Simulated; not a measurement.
## Collinear magnetic orders of FeI2

Does FeI2 prefer parallel or opposed moments?

Program: an electronic-structure code. Level of theory: PBE with U = 4.5 eV on Fe d; plane-wave spin-polarised DFT, collinear, PAW, self-consistent single point; PAW set soft_1. Results are calculated unless marked as measured.

The database entry behind the starting cell has ideal inner coordinates that were not refined, so it need not match the best structure at ambient conditions.

### 1. The structure

It takes space group P-3m1 (No. 164, trigonal). The conventional cell has a = 4.040 Å, b = 4.040 Å, c = 6.750 Å, α = 90.00°, β = 90.00°, γ = 120.00°. Fe has 6 I at 2.88 Å nearest. Nearest to I lie 3 Fe at 2.88 Å. Farther neighbours and most contacts between anions are not listed.

As a file:

```cif
data_structure
_symmetry_space_group_name_H-M 'P 1'
_symmetry_Int_Tables_number 1
_cell_length_a 4.0400
_cell_length_b 4.0400
_cell_length_c 6.7500
_cell_angle_alpha 90.000
_cell_angle_beta 90.000
_cell_angle_gamma 120.000
_cell_volume 95.41
loop_
_atom_site_label
_atom_site_type_symbol
_atom_site_fract_x
_atom_site_fract_y
_atom_site_fract_z
_atom_site_occupancy
Fe1 Fe 0.00000 0.00000 0.00000 1
I2 I 0.33333 0.66667 0.25000 1
I3 I 0.66667 0.33333 0.75000 1
```

### 2. Order 1, typed as ferro +

The first start has every moment pointing the same way.

input.yaml reads:

```yaml
crystal:
  lattice:
    - [4.04, 0.0, 0.0]
    - [-2.02, 3.4987426313, 0.0]
    - [0.0, 0.0, 6.75]
  atoms:
    - { symbol: Fe, position: [0.0, 0.0, 0.0], spin: 4.0 }
    - { symbol: I, position: [0.3333333333, 0.6666666667, 0.25] }
    - { symbol: I, position: [0.6666666667, 0.3333333333, 0.75] }
magnetization:
  spin_polarized: true
kpoints:
  mp_grid: { grid: [6, 6, 6] }
hamiltonian:
  xc: pbe
  hubbard:
    sites: [{ species: Fe, l: d, u_eff: 4.5 }]
    projectors: ortho-atomic
  pseudopotentials: { kind: paw, paw: { folder: soft_1 } }
scf:
  occupations: { method: fermi_dirac, width: 0.05 }
checkpoint:
  write: ground.run
  compress: false
  write_wavefunctions: false
  write_every: 100000
```

Started as:

```bash
> dft run input.yaml --threads 4 --pin off --max-ram 8192MiB --backend cpu --events-out ev --progress --plain --runs-dir out
```

Numbers of over 12 decimals in the logs are rounded to 6 here.

The log of the run:

```text
Engine: dft, aarch64-unknown-linux-gnu
Pseudopotentials: kind: paw
Pseudopotential: Fe, paw, valence charge 16, recommended cutoff 420 eV (normal), soft_1/Fe.paw
Pseudopotential: I, paw, valence charge 17, recommended cutoff 420 eV (normal), soft_1/I.paw
Functional definition: PBE
  parameter kappa = 0.804
  parameter beta = 0.066725
  exchange = pbe_x(kappa = kappa, mu = beta*pi^2/3)
  correlation = pbe_c(beta = beta)
Crystal: 3 atoms, lattice volume = 95.411 Å³
Basis set: ecut = 420 eV, 1883 PW (Γ)
Bands: 33, of which v1, the nominal top of the filled ones, is band 25 counted from 1 (24 counted from 0)
Symmetry: 12 space group operations
Space group: P-3m1 (ITA 164), of the structure as read, at distance tolerance 4.6e-5 Å
Magnetic group: BNS 164.85 (UNI 1315), of the structure as read, at distance tolerance 4.6e-5 Å
k-points: 34 of 216
Non-local potential: Fe, projectors of the file, l = 0: 3, l = 1: 2, l = 2: 3, l = 3: 1
Non-local potential: I, projectors of the file, l = 0: 2, l = 1: 2, l = 2: 2, l = 3: 1
PAW form: soft (Blöchl's): semilocal exchange-correlation on the pseudo side does not see the compensation charge
PAW one-centre angular grid: Fe, 590 points (default); XC on 64 Gauss nodes
PAW one-centre angular grid: I, 590 points (default); XC on 64 Gauss nodes
Initial density: superposition of atomic densities (chi_scale 0.1, normalization cell, long waves kept (reshape's long-wave potential 0.11 eV rms))
Starting moments: Σ|m| = 4 μB on 1 of 3 sites
Initial wavefunctions: pseudopotential atomic-orbital guess
Functional: x = pbe(κ = 0.804, μ = 0.219515), c = pbe(β = 0.066725)
SCF iter   1: F=—  HF=-19507.754998 eV  |F-HF|=—  |Δ(HF+E_count)|=         —  Δρ=2.30e-1 (↑3.17e-2 ↓2.30e-1)  dr2=8.90e1  dr2_m=1.04e1  M=1.046 μB ∫|m|=1.218 μB  β_m=0.30  ethr=3.10e-3  ⟨swp⟩=8.4  Hψ=10915  notcnv=0  defer=6
preconditioner: auto → Kerker (q_TF=auto, 2.450 Å⁻¹)  [metal: Δε(μ)=0.027 eV  Ē_g=10.101 eV  σ=0.050 eV  W_gap=0.13  n_scr=22 (ndim 8)  ℏωp=17.8 eV  f_vac=0.063  D(μ)=3.18/eV (n_scr^D=22)]
spin=Collinear: Kerker preconditioning applied to the charge; magnetization (m = ρ↑ − ρ↓) channel mixes plain (no charge-response kernel on spin).
SCF iter   2: F=—  HF=-19506.226159 eV  |F-HF|=—  |Δ(HF+E_count)|=    1.53e0  Δρ=7.63e-2 (↑4.42e-2 ↓7.63e-2)  dr2=8.35e0  dr2_m=5.27e-1  M=4.000 μB ∫|m|=4.032 μB  β_m=1.00  ethr=3.10e-3  ⟨swp⟩=4.3  Hψ=6051  notcnv=0  defer=110
SCF iter   3: F=—  HF=-19504.443923 eV  |F-HF|=—  |Δ(HF+E_count)|=    1.78e0  Δρ=2.85e-2 (↑2.27e-2 ↓2.85e-2)  dr2=1.78e0  dr2_m=8.75e-3  M=4.000 μB ∫|m|=4.048 μB  β_m=1.00  ethr=3.10e-3  ⟨swp⟩=3.1  Hψ=5188  notcnv=0  defer=97
SCF iter   4: F=—  HF=-19504.366002 eV  |F-HF|=—  |Δ(HF+E_count)|=   7.79e-2  Δρ=1.32e-2 (↑7.39e-3 ↓1.32e-2)  dr2=5.57e-1  dr2_m=2.41e-2  M=4.000 μB ∫|m|=4.017 μB  β_m=0.30  ethr=3.10e-3  ⟨swp⟩=3.0  Hψ=5006  notcnv=0  defer=118
Mixer restart at iter 4: flushing history
spin-set hold released at iteration 4 (site moments contracting): the magnetisation degrees of freedom join the quasi-Newton model from the next iteration; the mixer history was flushed
SCF iter   5: F=—  HF=-19504.450619 eV  |F-HF|=—  |Δ(HF+E_count)|=   8.46e-2  Δρ=1.10e-2 (↑3.57e-3 ↓1.10e-2)  dr2=1.88e-1  dr2_m=2.38e-2  M=4.000 μB ∫|m|=4.024 μB  β_m=0.52  ethr=1.11e-3  ⟨swp⟩=2.3  Hψ=3580  notcnv=0  defer=129
SCF iter   6: F=—  HF=-19504.701197 eV  |F-HF|=—  |Δ(HF+E_count)|=   2.51e-1  Δρ=8.16e-3 (↑2.46e-3 ↓8.16e-3)  dr2=1.07e-1  dr2_m=1.26e-2  M=4.000 μB ∫|m|=4.022 μB  β_m=0.51  ethr=3.75e-4  ⟨swp⟩=2.1  Hψ=2496  notcnv=0  defer=129
SCF iter   7: F=—  HF=-19504.893319 eV  |F-HF|=—  |Δ(HF+E_count)|=   1.92e-1  Δρ=6.59e-3 (↑1.17e-3 ↓6.59e-3)  dr2=7.92e-2  dr2_m=8.66e-3  M=3.986 μB ∫|m|=4.005 μB  β_m=0.88  ethr=2.14e-4  ⟨swp⟩=2.6  Hψ=3250  notcnv=0  defer=139
SCF iter   8: F=—  HF=-19504.955403 eV  |F-HF|=—  |Δ(HF+E_count)|=   6.21e-2  Δρ=1.22e-2 (↑2.05e-3 ↓1.22e-2)  dr2=2.59e-1  dr2_m=2.60e-2  M=3.815 μB ∫|m|=3.837 μB  β_m=0.42  ethr=1.58e-4  ⟨swp⟩=2.9  Hψ=3382  notcnv=0  defer=140  recentre
SCF iter   9: F=—  HF=-19504.923514 eV  |F-HF|=—  |Δ(HF+E_count)|=   3.19e-2  Δρ=3.80e-3 (↑1.09e-3 ↓3.80e-3)  dr2=1.58e-2  dr2_m=3.45e-3  M=3.953 μB ∫|m|=3.971 μB  β_m=0.67  ethr=1.58e-4  ⟨swp⟩=2.0  Hψ=3240  notcnv=0  defer=159
[...]
SCF 1 converged in 19 iterations: F = -19504.952223 eV  dr2 = 1.93e-8
  greatest PAW one-centre occupation: 1.003 electrons in one spin orbital (limit 2), on the Fe atom at site 0 (counted from 0), in its partial waves of l = 1
Symmetry: 4 space group operations
k-points: 68 of 216
Initial density: read from a saved state, or passed on in memory by an earlier SCF of this step, an earlier step, the calling program or the single point that the run made first
Starting moments: Σ|m| = 4 μB on 1 of 3 sites; this step starts from the density that it was given
[...]
preconditioner: auto → Resta (q_TF=auto, 2.450 Å⁻¹)  ε∞=4.1  [insulator: Δε(μ)=2.188 eV  Ē_g=10.162 eV  σ=0.050 eV  W_gap=1.00  n_scr=22 (ndim 8)  ℏωp=17.8 eV  f_vac=0.082  D(μ)=0.00/eV (n_scr^D=0)  ε∞_Penn≈4.1]
spin=Collinear: Resta preconditioning applied to the charge; magnetization (m = ρ↑ − ρ↓) channel mixes plain (no charge-response kernel on spin).
[...]
SCF 2 converged in 9 iterations: F = -19505.735373 eV  dr2 = 1.40e-8
  greatest PAW one-centre occupation: 1.002 electrons in one spin orbital (limit 2), on the Fe atom at site 0 (counted from 0), in its partial waves of l = 1
[...]
preconditioner: auto → Resta (q_TF=auto, 2.450 Å⁻¹)  ε∞=4.1  [insulator: Δε(μ)=2.137 eV  Ē_g=10.171 eV  σ=0.050 eV  W_gap=1.00  n_scr=22 (ndim 8)  ℏωp=17.8 eV  f_vac=0.082  D(μ)=0.00/eV (n_scr^D=0)  ε∞_Penn≈4.1]
spin=Collinear: Resta preconditioning applied to the charge; magnetization (m = ρ↑ − ρ↓) channel mixes plain (no charge-response kernel on spin).
[...]
SCF iter   7: F=-19505.736788 eV  HF=-19505.736788 eV  |F-HF|=3.59e-9  |Δ(HF+E_count)|=  1.46e-11  Δρ=1.08e-6 (↑1.07e-6 ↓1.08e-6)  dr2=2.63e-9  dr2_m=5.09e-11  M=4.000 μB ∫|m|=4.009 μB  ethr=5.28e-12  ⟨swp⟩=1.0  Hψ=13956  notcnv=0
SCF 3 converged in 7 iterations: F = -19505.736788 eV  dr2 = 2.63e-9
iter 1 solved again at ethr=1.09e-6 eV; its pass at ethr=3.10e-3 eV (dr2=5.46e-4 eV) is discarded
SCF iter   1: F=—  HF=-19505.736789 eV  |F-HF|=—  |Δ(HF+E_count)|=         —  Δρ=1.64e-6 (↑1.49e-6 ↓1.64e-6)  dr2=5.86e-9  dr2_m=1.13e-10  M=4.000 μB ∫|m|=4.009 μB  β_m=0.30  ethr=1.09e-6  ⟨swp⟩=3.5  Hψ=33329  notcnv=0
eigensolver tolerance schedule: the retry pair's looser diagonalisation over-reported the residual by 93078.82 of it (diagonalisation noise at an unbounded share of the residual, at the tolerance the schedule requests for it); recorded, not acted on — ethr = c·dr2/N_el stays at c = 1.0e-1
preconditioner: auto → Resta (q_TF=auto, 2.450 Å⁻¹)  ε∞=4.0  [insulator: Δε(μ)=1.713 eV  Ē_g=10.215 eV  σ=0.050 eV  W_gap=1.00  n_scr=22 (ndim 8)  ℏωp=17.8 eV  f_vac=0.083  D(μ)=0.00/eV (n_scr^D=0)  ε∞_Penn≈4.0]
spin=Collinear: Resta preconditioning applied to the charge; magnetization (m = ρ↑ − ρ↓) channel mixes plain (no charge-response kernel on spin).
SCF iter   2: F=—  HF=-19505.736788 eV  |F-HF|=—  |Δ(HF+E_count)|=   7.57e-7  Δρ=5.52e-7 (↑3.23e-7 ↓5.52e-7)  dr2=1.11e-9  dr2_m=4.68e-11  M=4.000 μB ∫|m|=4.009 μB  β_m=0.30  ethr=1.17e-11  ⟨swp⟩=8.3  Hψ=20390  notcnv=0
SCF iter   3: F=-19505.736788 eV  HF=-19505.736788 eV  |F-HF|=2.33e-10  |Δ(HF+E_count)|=  1.20e-10  Δρ=3.80e-7 (↑2.08e-7 ↓3.80e-7)  dr2=3.73e-10  dr2_m=2.65e-11  M=4.000 μB ∫|m|=4.009 μB  ethr=2.21e-12  ⟨swp⟩=1.0  Hψ=9542  notcnv=0
SCF 4 converged in 3 iterations: F = -19505.736788 eV  dr2 = 3.73e-10
Symmetry: 2 space group operations
k-points: 112 of 216
Initial wavefunctions: those read from a saved state, or passed on in memory by an earlier step or the calling program
iter 1 solved again at ethr=1.00e-12 eV; its pass at ethr=2.00e-6 eV (dr2=3.75e-10 eV) is discarded
SCF iter   1: F=—  HF=-19505.736788 eV  |F-HF|=—  |Δ(HF+E_count)|=         —  Δρ=3.81e-7 (↑2.09e-7 ↓3.81e-7)  dr2=3.72e-10  dr2_m=2.67e-11  M=4.000 μB ∫|m|=4.009 μB  ethr=1.00e-12  ⟨swp⟩=1.0  Hψ=38944  notcnv=0
spin=Collinear: Resta preconditioning applied to the charge; magnetization (m = ρ↑ − ρ↓) channel mixes plain (no charge-response kernel on spin).
SCF iter   2: F=—  HF=-19505.736787 eV  |F-HF|=—  |Δ(HF+E_count)|=   6.51e-7  Δρ=2.27e-5 (↑1.70e-5 ↓2.27e-5)  dr2=1.08e-6  dr2_m=2.74e-8  M=4.000 μB ∫|m|=4.009 μB  ethr=2.00e-6  ⟨swp⟩=1.0  Hψ=25478  notcnv=0
SCF iter   3: F=—  HF=-19505.736788 eV  |F-HF|=—  |Δ(HF+E_count)|=   6.46e-7  Δρ=3.92e-6 (↑3.92e-6 ↓3.61e-6)  dr2=1.02e-7  dr2_m=1.01e-9  M=4.000 μB ∫|m|=4.009 μB  ethr=2.00e-10  ⟨swp⟩=2.0  Hψ=23370  notcnv=0
SCF iter   4: F=-19505.736788 eV  HF=-19505.736788 eV  |F-HF|=3.04e-9  |Δ(HF+E_count)|=   1.05e-8  Δρ=1.12e-6 (↑1.03e-6 ↓1.12e-6)  dr2=2.47e-9  dr2_m=1.14e-10  M=4.000 μB ∫|m|=4.009 μB  ethr=2.00e-10  ⟨swp⟩=1.4  Hψ=17973  notcnv=0
an SCF along what the orbitals of the run's state read of its open shells (or to have them read: on a GPU, or by another smearing), with 10 of the crystal's symmetry operations given up (112 k-points in place of 34), reached no lower state that the run goes on to. This is no proof of a minimum
SCF converged after 3 iterations
Stability not told: the lowest value that the SCF's own minimisation read on its close, 1.3e-1 (residual 8.1e-4), is positive but too near zero to vouch for directions that it does not look along: no lower mode is shown, and none is ruled out
Magnetization: 4.0000 μB (27.0000 up, 23.0000 down)
Absolute magnetization: 4.0090 μB (∫|ρ↑−ρ↓|, with the PAW one-centre terms)
Spin contamination: 0.0095 ħ² per cell (⟨S²⟩ above its minimum at these occupations)
Per-site moments (μB) at R_I (Å): [(3.661603, 1.187555), (0.077616, 1.187555), (0.077616, 1.187555)]
Free energy (F): -19505.736788 eV
Harris-Foulkes:  -19505.736788 eV  (|F-HF|=2.33e-10)
Internal energy: -19505.736788 eV  (E = F + TS)
E sigma→0 (E₀):  -19505.736788 eV
Fermi energy:    7.948382 eV
--- Per-component energies (eV) ---
  E_band       = -1131.631451
  E_kinetic    = 638.548687
  E_local      = -7739.939183  (includes V_loc(G=0)·N_el)
  E_nonlocal   = 528.603482
  E_hartree    = 3399.508818
  E_xc         = -322.423574
  E_vxc        = -358.703319  (∫ρ·V_xc dr)
  E_hubbard    = 0.708071  (on-site DFT+U / exact-exchange correction)
  E_vhub       = -12.809826  (the Hubbard potential's part of the band-sum identity)
  E_paw        = -10952.735038  (= ΣΔE_a)
  E_vpaw       = -986.342966  (= ΣTr[D̂ρ^β])
  E_aug_tail   = -0.006115  (compensation charges beyond the density's cutoff)
  E_ewald      = -5058.001936
  E_smearing   = -0.000000  (= −TS)
  E_closure    = 0.000000  (closes the sum)
  Σ components = -19505.736788   (vs F -19505.736788, Δ=0.00e0)
--- Band table (eV; the first three rows and the last of 136) ---
  k-point 0 ↑: bands = [... 21 lower, 2.9003, 6.5886, 6.6426, 6.6843, 6.8855, 6.9337, 10.2424, 11.5218, ... 4 higher]
  k-point 1 ↑: bands = [... 21 lower, 3.0546, 6.1963, 6.5939, 6.6311, 6.9402, 6.9887, 10.5892, 11.5568, ... 4 higher]
  k-point 2 ↑: bands = [... 21 lower, 3.4855, 5.3871, 6.5266, 6.5627, 7.0194, 7.0694, 11.2032, 11.6234, ... 4 higher]
  k-point 67 ↓: bands = [... 21 lower, 5.5751, 5.7284, 8.8498, 9.3650, 9.6615, 10.5913, 10.6693, 11.8952, ... 4 higher]
Occupation matrices written to <dir>
```

Wall time 2.2 min (4 threads of Arm Neoverse V2, shared host); peak memory 1.7 GiB; 8.6 min of CPU time.

Site moment by atom:

```
atom  site moment (μB)
 Fe1              3.66
  I2              0.08
  I3              0.08
```

The run ends ferromagnetic, with moments up to 3.66 μB.

[end of part 1 of 2]

[Logs and program files are shortened in this print: banners, set-up blocks, solver, clock and traceback lines can be left out without a mark of their own.]

[Logs are printed without paths, hosts, clocks, repeated set-up lines and the standing remarks that a program may print on its own settings, such as how far it seeks lower states.]

[Hosts, paths, dates, database ids (printed as entryN), source tags and the programs' standing remarks are cut or masked in the printed files.]

[Where a cell is said to come from a database of computed structures, the database is the Materials Project.]
